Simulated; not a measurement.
# Calculated records

## AlFe3 (Pm-3m): relaxation for a chemical potential

It takes space group Pm-3m (No. 221, cubic). The conventional cell has a = 3.644 Å, b = 3.644 Å, c = 3.644 Å, α = 90.00°, β = 90.00°, γ = 90.00°. Al has 12 Fe at 2.58 Å nearest. Nearest to Fe lie 4 Al at 2.58 Å and 8 Fe at 2.58 Å. Farther neighbours are not listed.

```yaml
method: plane-wave PAW DFT, r2SCAN; relaxation of a reference phase for chemical potentials; PAW set soft_1
program: unnamed code
settings: cutoff 500 eV, 11×11×11 k-mesh, smearing width 0.05 eV, PAW set soft 1, starting moments 0 4 4 4 μB
cost: 1 run, 41 s in all on 4 threads of Arm Neoverse V1, shared host (the runs of this entry)
notes: The run is spin-polarised, with a total moment of 7.22 μB a cell (absolute 8.33).
formation_energy_from_al_fcc_and_fe_bcc: -0.177 eV/atom
volume_per_atom_start_and_end: 12.05 and 12.09 Å³
cell_vectors_at_the_end_lengths: 3.644, 3.644, 3.644 Å
total_moment_per_atom: 1.81 μB
```

The cell grew by 0.4 % in volume. The energy per atom is on the program's own zero and has a meaning only in differences between runs alike.

[Logs are printed without paths, hosts, clocks, repeated set-up lines and the standing remarks that a program may print on its own settings, such as how far it seeks lower states.]

[Hosts, paths, dates, database ids (printed as entryN), source tags and the programs' standing remarks are cut or masked in the printed files.]
